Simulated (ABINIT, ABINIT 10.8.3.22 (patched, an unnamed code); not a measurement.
# Ba2H3I (P-3m1): one start, several treatments of the self-energy

How much does the gap of Ba2H3I (P-3m1) depend on the approximation to the self-energy?

Method: LDA and many-body steps on it, plane waves, in ABINIT 10.8.3.22 (patched build).

## (1) Starting point

Symmetry: P-3m1, No. 164, trigonal system. Conventional cell: a = 4.536 Å, b = 4.536 Å, c = 8.120 Å, α = 90.00°, β = 90.00°, γ = 120.00°. Ba has 7 H at 2.64 to 3.02 Å and 3 I at 3.66 Å nearest. Nearest to H lie 4 Ba at 2.64 to 2.67 Å. Nearest to H lie 6 H at 2.87 Å and 6 Ba at 3.02 Å. Nearest to I lie 6 Ba at 3.66 Å. Farther neighbours and most contacts between anions are not listed.

The cell and positions are those that the Materials Project relaxed with its own functionals (PBE, PBE+U or r2SCAN), kept fixed. Spin-orbit coupling is left out unless a step names it.

## (2) Empty states on the mesh, 3×3×1 mesh, 274 bands

This step: ABINIT 10.8.3.22 (patched build); DFT, LDA, plane waves, norm-conserving pseudopotentials.

The sums over transitions need many empty states on a uniform mesh; this step solves for them.

The input, run.abi:

```
acell 3*1.0 Angstrom
rprim 
  4.536403231722 0.000000000020 0.000000000000
  -2.268201615878 3.928640440471 0.000000000000
  0.000000000000 0.000000000000 8.119554120000
ntypat 3
znucl 56 1 53
natom 6
typat 1 1 2 2 2 3
xred 
  0.666666666667 0.333333333333 0.684719380000
  0.333333333333 0.666666666667 0.315280620000
  0.666666666667 0.333333333333 0.356100520000
  0.333333333333 0.666666666667 0.643899480000
  0.000000000000 0.000000000000 0.500000000000
  0.000000000000 0.000000000000 0.000000000000
pp_dirpath "pseudos"
pseudos "Ba.upf, H.upf, I.upf"
ecut 31
ngkpt 3 3 1
nshiftk 1
shiftk 0 0 0
kptopt 1
chksymbreak 0
iscf -2
irdden 1
istwfk *1
nband 274
nbdbuf 24
tolwfr 1e-09
nstep 60
prtvol 0
indata_prefix "in"
outdata_prefix "out"
tmpdata_prefix "tmp"
```

On the command line:

```bash
> abinit run.abi > log
```

Numbers of over 12 decimals in the logs are rounded to 6 here.

The program printed:

```text
.Version 10.8.3.22 of ABINIT. v10.8.2 released Aug 2026.

 Symmetries : space group P-3 m 1 (#164); Bravais hP (primitive hexag.)
[... echo of the input left out ...]
== DATASET  1 ==================================================================
-   mpi_nproc: 1, omp_nthreads: -1 (-1 if OMP is not activated)

--- !DatasetInfo
iteration_state: {dtset: 1, }
dimensions: {natom: 6, nkpt: 3, mband: 274, nsppol: 1, nspinor: 1, nspden: 1, mpw: 8061, }
cutoff_energies: {ecut:  31.0, pawecutdg:  -1.0, }
[...]
2.87053    2.87053    2.88681    2.88681    2.88685    2.89610    2.91121    2.91121
   2.92217    2.92217    2.92807    2.95177    2.95191    2.95536    2.95554    2.97424
   2.97477    3.00236
 prteigrs : prtvol=0 or 1, do not print more k-points.

== END DATASET(S) ==============================================================
================================================================================

 -outvars: echo values of variables after computation  --------
            nband         274
             nkpt           3
          spgroup         164
 [... the other variables as echoed above ...]

 Calculation completed.
```

The job ended after 4 min (1 MPI rank of Arm Neoverse V2, shared host; peak memory 0.2 GiB).

This step gave:

- gap: 2.309 eV
- k of the valence top: 0, 0, 0
- k of the conduction bottom: 0.3333, 0.3333, 0
- least direct gap: 2.472 eV
- k points computed: 3
- lowest point of the top converged band, above the valence top: 71.5978 eV

On this mesh the gap is 2.309 eV.

The density comes from a self-consistent run that is not shown.

## (3) Screening, 3×3×1 mesh, 110 bands, screening to 114.3 eV

The RPA dielectric matrix is built and inverted for each q.

This step: RPA screening on LDA, plane waves, norm-conserving pseudopotentials.

Changes to run.abi since step 2:

```diff
@@ -24,10 +24,11 @@
 chksymbreak 0
-iscf -2
-irdden 1
 istwfk *1
-nband 274
-nbdbuf 24
-tolwfr 1e-09
-nstep 60
-prtvol 0
+occopt 1
+irdwfk 1
+optdriver 3
+nband 110
+ecuteps 4.2
+inclvkb 2
+awtr 1
+symchi 1
 indata_prefix "in"
```

On the command line:

```bash
> abinit run.abi > log
```

The program printed:

```text
.Version 10.8.3.22 of ABINIT. v10.8.2 released Aug 2026.

 Symmetries : space group P-3 m 1 (#164); Bravais hP (primitive hexag.)
[... echo of the input left out ...]
== DATASET  1 ==================================================================
-   mpi_nproc: 1, omp_nthreads: -1 (-1 if OMP is not activated)

--- !DatasetInfo
iteration_state: {dtset: 1, }
dimensions: {natom: 6, nkpt: 3, mband: 110, nsppol: 1, nspinor: 1, nspden: 1, mpw: 8061, }
cutoff_energies: {ecut:  31.0, pawecutdg:  -1.0, }
electrons: {nelect:   3.00000000E+01, charge:   0.00000000E+00, occopt:   1.00000000E+00, tsmear:   1.00000000E-02, }

 SCREENING: Calculation of the susceptibility and dielectric matrices

 Based on a program developped by R.W. Godby, V. Olevano, G. Onida, and L. Reining.
 Incorporated in ABINIT by V. Olevano, G.-M. Rignanese, and M. Torrent.
.Using double precision arithmetic ; gwpc =  8

[... cell and pseudopotentials left out ...]
--------------------------------------------------------------------------------

 ==== K-mesh for the wavefunctions ====
 Number of points in the irreducible wedge :     3
[... list of points left out ...]
 Together with 12 symmetry operations and time-reversal symmetry
 yields     9 points in the full Brillouin Zone.

 ==== Q-mesh for the screening function ====
 Number of points in the irreducible wedge :     3
[... list of points left out ...]
 Together with 12 symmetry operations and time-reversal symmetry
 yields     9 points in the full Brillouin Zone.

 setmesh: FFT mesh size selected  =    25x   25x   54
          total number of points  =        33750

 vcoul_init : cutoff-mode = AUXILIARY_FUNCTION
 q-points for optical limit:   1
     1)      0.000010    0.000020    0.000030

- screening: taking advantage of time-reversal symmetry
- Maximum band index for partially occupied states nbvw = 15
- Remaining bands to be divided among processors   nbcw = 95
- Number of bands treated by each node ~95

 Number of electrons calculated from density =   30.0000; Expected =   30.0000
 average of density, n =  0.030721
 r_s =    1.9807
 omega_plasma =   16.9073 [eV]

 calculating chi0 at frequencies [eV] :
  1    0.000000E+00    0.000000E+00
  2    0.000000E+00    1.690732E+01

--------------------------------------------------------------------------------
  q-point number  1        q = ( 0.000000, 0.000000, 0.000000) [r.l.u.]
--------------------------------------------------------------------------------
[... chi0 elements left out ...]
 For q-point:  0.000010 0.000020 0.000030
  dielectric constant =   4.9507
  dielectric constant without local fields =   5.6624

  Average fulfillment of the sum rule on Im[epsilon] for q-point    1 :     84.30  [%]
[... wings left out ...]
  q-point number  2        q = ( 0.333333, 0.000000, 0.000000) [r.l.u.]
--------------------------------------------------------------------------------
[... chi0 elements left out ...]
  Average fulfillment of the sum rule on Im[epsilon] for q-point    2 :     88.95  [%]

 [... 1 further q-points ...]
```

Elapsed: 29 s, on 1 MPI rank; peak memory 0.33 GiB.

This step gave:

```yaml
eps_infinity_with_local_fields_on_this_mesh_along_the_program_s_q_direction: 4.951
the_same_without_local_fields: 5.662
plasma_frequency: 16.91 eV
plane_waves_in_the_screening_matrix: 387
```

Local fields lower ε∞ by 13 %. On a Γ-centred mesh this coarse the value itself is usually too large, while a short band sum pulls it down.

## (4) G0W0, Godby-Needs plasmon pole

The self-energy is evaluated for the states that the input lists, and the levels follow from it, in one-shot runs by the linearised quasiparticle equation.

This step: G0W0 on LDA, plane waves, norm-conserving pseudopotentials.

Changes to run.abi since step 3:

```diff
@@ -27,8 +27,17 @@
 irdwfk 1
-optdriver 3
+optdriver 4
 nband 110
+gwcalctyp 0
+ecutsigx 31
+symsigma 1
+nkptgw 2
+kptgw 
+  0.0000000000 0.0000000000 0.0000000000
+  0.3333333333 0.3333333333 0.0000000000
+bdgw 
+  14 18
+  14 17
 ecuteps 4.2
-inclvkb 2
-awtr 1
-symchi 1
+irdscr 1
+ppmodel 1
 indata_prefix "in"
```

On the command line:

```bash
> abinit run.abi > log
```

The program printed:

```text
.Version 10.8.3.22 of ABINIT. v10.8.2 released Aug 2026.

 Symmetries : space group P-3 m 1 (#164); Bravais hP (primitive hexag.)
[... echo of the input left out ...]
== DATASET  1 ==================================================================
-   mpi_nproc: 1, omp_nthreads: -1 (-1 if OMP is not activated)

--- !DatasetInfo
iteration_state: {dtset: 1, }
dimensions: {natom: 6, nkpt: 3, mband: 110, nsppol: 1, nspinor: 1, nspden: 1, mpw: 8061, }
cutoff_energies: {ecut:  31.0, pawecutdg:  -1.0, }
electrons: {nelect:   3.00000000E+01, charge:   0.00000000E+00, occopt:   1.00000000E+00, tsmear:   1.00000000E-02, }

 SIGMA: Calculation of the GW corrections

 Based on a program developped by R.W. Godby, V. Olevano, G. Onida, and L. Reining.
 Incorporated in ABINIT by V. Olevano, G.-M. Rignanese, and M. Torrent.
.Using double precision arithmetic ; gwpc =  8

[... cell and pseudopotentials left out ...]
--------------------------------------------------------------------------------

 ==== K-mesh for the wavefunctions ====
 Number of points in the irreducible wedge :     3
[... list of points left out ...]
 Together with 12 symmetry operations and time-reversal symmetry
 yields     9 points in the full Brillouin Zone.

 ==== Q-mesh for screening function ====
 Number of points in the irreducible wedge :     3
[... list of points left out ...]
 Together with 12 symmetry operations and time-reversal symmetry
 yields     9 points in the full Brillouin Zone.

 vcoul_init : cutoff-mode = AUXILIARY_FUNCTION
 q-points for optical limit:   1
     1)      0.000010    0.000020    0.000030
 setmesh: FFT mesh size selected  =    40x   40x   80
          total number of points  =       128000

 Number of electrons calculated from density =   30.0000; Expected =   30.0000
 average of density, n =  0.030721
 r_s =    1.9807
 omega_plasma =   16.9073 [eV]

 === KS Band Gaps ===
  >>>> For spin  1
   Minimum direct gap =   2.4719 [eV], located at k-point      :   0.0000  0.0000  0.0000
   Fundamental gap    =   2.3089 [eV], Top of valence bands at :   0.0000  0.0000  0.0000
                                       Bottom of conduction at :   0.3333  0.3333  0.0000
 SIGMA fundamental parameters:
 PLASMON POLE MODEL  1
 number of plane-waves for SigmaX                 8055
 number of plane-waves for SigmaC and W            387
 number of plane-waves for wavefunctions          8055
 number of bands                                   110
 number of independent spin polarizations            1
 number of spinorial components                      1
 number of k-points in IBZ                           3
 number of q-points in IBZ                           3
 number of symmetry operations                      12
 number of k-points in BZ                            9
 number of q-points in BZ                            9
 number of frequencies for dSigma/dE                 9
 frequency step for dSigma/dE [eV]                0.25
 number of omega for Sigma on real axis              0
 max omega for Sigma on real axis  [eV]           0.00
 zcut for avoiding poles [eV]                     0.10

 EPSILON^-1 parameters (SCR file):
 dimension of the eps^-1 matrix on file            387
 dimension of the eps^-1 matrix used               387
 number of plane-waves for wavefunctions          8055
 number of bands                                   110
 number of q-points in IBZ                           3
 number of frequencies                               2
 number of real frequencies                          1
 number of imag frequencies                          1

 matrix elements of self-energy operator (all in [eV])

 Perturbative Calculation

--- !SelfEnergy_ee
iteration_state: {dtset: 1, }
kpoint     : [   0.000,    0.000,    0.000, ]
spin       : 1
KS_gap     :    2.472
QP_gap     :    3.992
Delta_QP_KS:    1.520
data: !SigmaeeData |
     Band     E0 <VxcDFT>   SigX SigC(E0)      Z dSigC/dE  Sig(E)    E-E0       E
       14   1.709 -10.744 -13.929   2.295   0.772  -0.295 -11.431  -0.687   1.022
       15   3.886 -10.469 -13.064   1.772   0.775  -0.290 -11.108  -0.638   3.248
       16   6.358  -8.401  -3.923  -3.403   0.820  -0.220  -7.519   0.882   7.240
       17   6.437  -9.533  -4.745  -3.466   0.813  -0.230  -8.458   1.076   7.512
       18   6.437  -9.533  -4.745  -3.466   0.813  -0.230  -8.458   1.076   7.512

--- !SelfEnergy_ee
iteration_state: {dtset: 1, }
kpoint     : [   0.333,    0.333,    0.000, ]
spin       : 1
KS_gap     :    4.127
QP_gap     :    5.802
Delta_QP_KS:    1.675
data: !SigmaeeData |
     Band     E0 <VxcDFT>   SigX SigC(E0)      Z dSigC/dE  Sig(E)    E-E0       E
       14   2.068 -10.852 -14.136   2.365   0.772  -0.296 -11.561  -0.709   1.360
       15   2.068 -10.852 -14.136   2.365   0.772  -0.296 -11.561  -0.709   1.360
       16   6.195  -8.824  -4.202  -3.437   0.816  -0.226  -7.858   0.966   7.161
       17   6.195  -8.824  -4.202  -3.437   0.816  -0.226  -7.858   0.966   7.161

== END DATASET(S) ==============================================================
================================================================================

 -outvars: echo values of variables after computation  --------
           etotal      0.0000000000E+00
            nband         110
             nkpt           3
          spgroup         164
 [... the other variables as echoed above ...]

 Calculation completed.
```

It took 22 s on 1 MPI rank; peak memory 0.32 GiB.

This step gave:

| Item | Value |
| --- | --- |
| G0W0 gap on the points computed | 3.913 eV |
| starting gap on the mesh | 2.309 eV |
| k of the valence top | 0, 0, 0 |
| k of the conduction bottom | 0.3333, 0.3333, 0 |
| Z at the valence top | 0.775 |
| Z at the conduction bottom | 0.816 |
| least direct G0W0 gap on the computed points | 3.992 eV |

The gap on the mesh goes from 2.31 eV to 3.91 eV, a correction of +1.60 eV.

## (5) G0W0, Hybertsen-Louie plasmon pole

Changes to run.abi since step 4:

```diff
@@ -41,3 +41,3 @@
 irdscr 1
-ppmodel 1
+ppmodel 2
 indata_prefix "in"
```

On the command line:

```bash
> abinit run.abi > log
```

The program printed:

```text
.Version 10.8.3.22 of ABINIT. v10.8.2 released Aug 2026.

 Symmetries : space group P-3 m 1 (#164); Bravais hP (primitive hexag.)
[... echo of the input left out ...]
== DATASET  1 ==================================================================
-   mpi_nproc: 1, omp_nthreads: -1 (-1 if OMP is not activated)

--- !DatasetInfo
iteration_state: {dtset: 1, }
dimensions: {natom: 6, nkpt: 3, mband: 110, nsppol: 1, nspinor: 1, nspden: 1, mpw: 8061, }
cutoff_energies: {ecut:  31.0, pawecutdg:  -1.0, }
electrons: {nelect:   3.00000000E+01, charge:   0.00000000E+00, occopt:   1.00000000E+00, tsmear:   1.00000000E-02, }

 SIGMA: Calculation of the GW corrections

 Based on a program developped by R.W. Godby, V. Olevano, G. Onida, and L. Reining.
 Incorporated in ABINIT by V. Olevano, G.-M. Rignanese, and M. Torrent.
.Using double precision arithmetic ; gwpc =  8

[... cell and pseudopotentials left out ...]
--------------------------------------------------------------------------------

 ==== K-mesh for the wavefunctions ====
 Number of points in the irreducible wedge :     3
[... list of points left out ...]
 Together with 12 symmetry operations and time-reversal symmetry
 yields     9 points in the full Brillouin Zone.

 ==== Q-mesh for screening function ====
 Number of points in the irreducible wedge :     3
[... list of points left out ...]
 Together with 12 symmetry operations and time-reversal symmetry
 yields     9 points in the full Brillouin Zone.

 vcoul_init : cutoff-mode = AUXILIARY_FUNCTION
 q-points for optical limit:   1
     1)      0.000010    0.000020    0.000030
 setmesh: FFT mesh size selected  =    40x   40x   80
          total number of points  =       128000

 Number of electrons calculated from density =   30.0000; Expected =   30.0000
[...]
number of omega for Sigma on real axis              0
 max omega for Sigma on real axis  [eV]           0.00
 zcut for avoiding poles [eV]                     0.10

 EPSILON^-1 parameters (SCR file):
 dimension of the eps^-1 matrix on file            387
 dimension of the eps^-1 matrix used               387
 number of plane-waves for wavefunctions          8055
 number of bands                                   110
 number of q-points in IBZ                           3
 number of frequencies                               2
 number of real frequencies                          1
 number of imag frequencies                          1

 matrix elements of self-energy operator (all in [eV])

 Perturbative Calculation

--- !SelfEnergy_ee
iteration_state: {dtset: 1, }
kpoint     : [   0.000,    0.000,    0.000, ]
spin       : 1
KS_gap     :    2.472
QP_gap     :    4.067
Delta_QP_KS:    1.595
data: !SigmaeeData |
     Band     E0 <VxcDFT>   SigX SigC(E0)      Z dSigC/dE  Sig(E)    E-E0       E
       14   1.709 -10.744 -13.929   2.041   0.810  -0.235 -11.670  -0.926   0.783
       15   3.886 -10.469 -13.064   1.554   0.809  -0.235 -11.312  -0.843   3.043
       16   6.358  -8.401  -3.923  -3.584   0.841  -0.189  -7.649   0.752   7.110
[...]
--- !SelfEnergy_ee
iteration_state: {dtset: 1, }
kpoint     : [   0.333,    0.333,    0.000, ]
spin       : 1
KS_gap     :    4.127
QP_gap     :    5.941
Delta_QP_KS:    1.814
data: !SigmaeeData |
     Band     E0 <VxcDFT>   SigX SigC(E0)      Z dSigC/dE  Sig(E)    E-E0       E
[...]
16   6.195  -8.824  -4.202  -3.591   0.840  -0.191  -7.958   0.866   7.061
       17   6.195  -8.824  -4.202  -3.591   0.840  -0.191  -7.958   0.866   7.061

== END DATASET(S) ==============================================================
================================================================================

 -outvars: echo values of variables after computation  --------
           etotal      0.0000000000E+00
            nband         110
             nkpt           3
          spgroup         164
 [... the other variables as echoed above ...]

 Calculation completed.
```

The job ended after 22 s (1 MPI rank; peak memory 0.32 GiB).

This step gave:

```
G0W0 gap on the points computed              : 4.018 eV
starting gap on the mesh                     : 2.309 eV
k of the valence top                         : 0, 0, 0
k of the conduction bottom                   : 0.3333, 0.3333, 0
Z at the valence top                         : 0.809
Z at the conduction bottom                   : 0.84
least direct G0W0 gap on the computed points : 4.067 eV
```

Against G0W0 in ABINIT (3×3×1 mesh, 110 bands, screening to 114.3 eV, Godby-Needs plasmon pole), the gap moves by +0.105 eV.

## (6) G0W0, Engel-Farid plasmon pole

Changes to run.abi since step 5:

```diff
@@ -41,3 +41,3 @@
 irdscr 1
-ppmodel 2
+ppmodel 4
 indata_prefix "in"
```

On the command line:

```bash
> abinit run.abi > log
```

The program printed:

```text
.Version 10.8.3.22 of ABINIT. v10.8.2 released Aug 2026.

 Symmetries : space group P-3 m 1 (#164); Bravais hP (primitive hexag.)
[... echo of the input left out ...]
== DATASET  1 ==================================================================
-   mpi_nproc: 1, omp_nthreads: -1 (-1 if OMP is not activated)

--- !DatasetInfo
iteration_state: {dtset: 1, }
dimensions: {natom: 6, nkpt: 3, mband: 110, nsppol: 1, nspinor: 1, nspden: 1, mpw: 8061, }
cutoff_energies: {ecut:  31.0, pawecutdg:  -1.0, }
[...]
Band     E0 <VxcDFT>   SigX SigC(E0)      Z dSigC/dE  Sig(E)    E-E0       E
[...]
16   6.195  -8.824  -4.202  -3.522   0.822  -0.217  -7.920   0.904   7.099
       17   6.195  -8.824  -4.202  -3.522   0.822  -0.217  -7.920   0.904   7.099

== END DATASET(S) ==============================================================
================================================================================

 -outvars: echo values of variables after computation  --------
           etotal      0.0000000000E+00
            nband         110
             nkpt           3
          spgroup         164
 [... the other variables as echoed above ...]

 Calculation completed.
```

Run time: 9.2 s. Hardware: 1 MPI rank; peak memory 0.31 GiB.

This step gave:

- G0W0 gap on the points computed: 3.914 eV
- starting gap on the mesh: 2.309 eV
- k of the valence top: 0, 0, 0
- k of the conduction bottom: 0.3333, 0.3333, 0
- least direct G0W0 gap on the computed points: 4.012 eV

Against G0W0 in ABINIT (3×3×1 mesh, 110 bands, screening to 114.3 eV, Godby-Needs plasmon pole), the gap moves by +0.001 eV.

[end of part 1 of 2]

[Paths, hosts, dates, memory and timing lines, banners, echoed tables and standing remarks are left out of the program output.]

[Logs are printed without paths, hosts, clocks, repeated set-up lines and the standing remarks that a program may print on its own settings, such as how far it seeks lower states.]

[Runs of the session that timed out or met a known fault of the program may be left out.]

[Hosts, paths, dates, database ids (printed as entryN), source tags and the programs' standing remarks are cut or masked in the printed files.]

[G0W0 gaps are taken among the corrected bands and points alone; a level outside them can change the order at an edge.]

[Where the unnamed code stands beside ABINIT at settings called matched, ABINIT's density can come from a denser mesh and the files from another edition; pairs whose starting gaps differed by over 0.03 eV were left out, so agreement reads better than it is.]
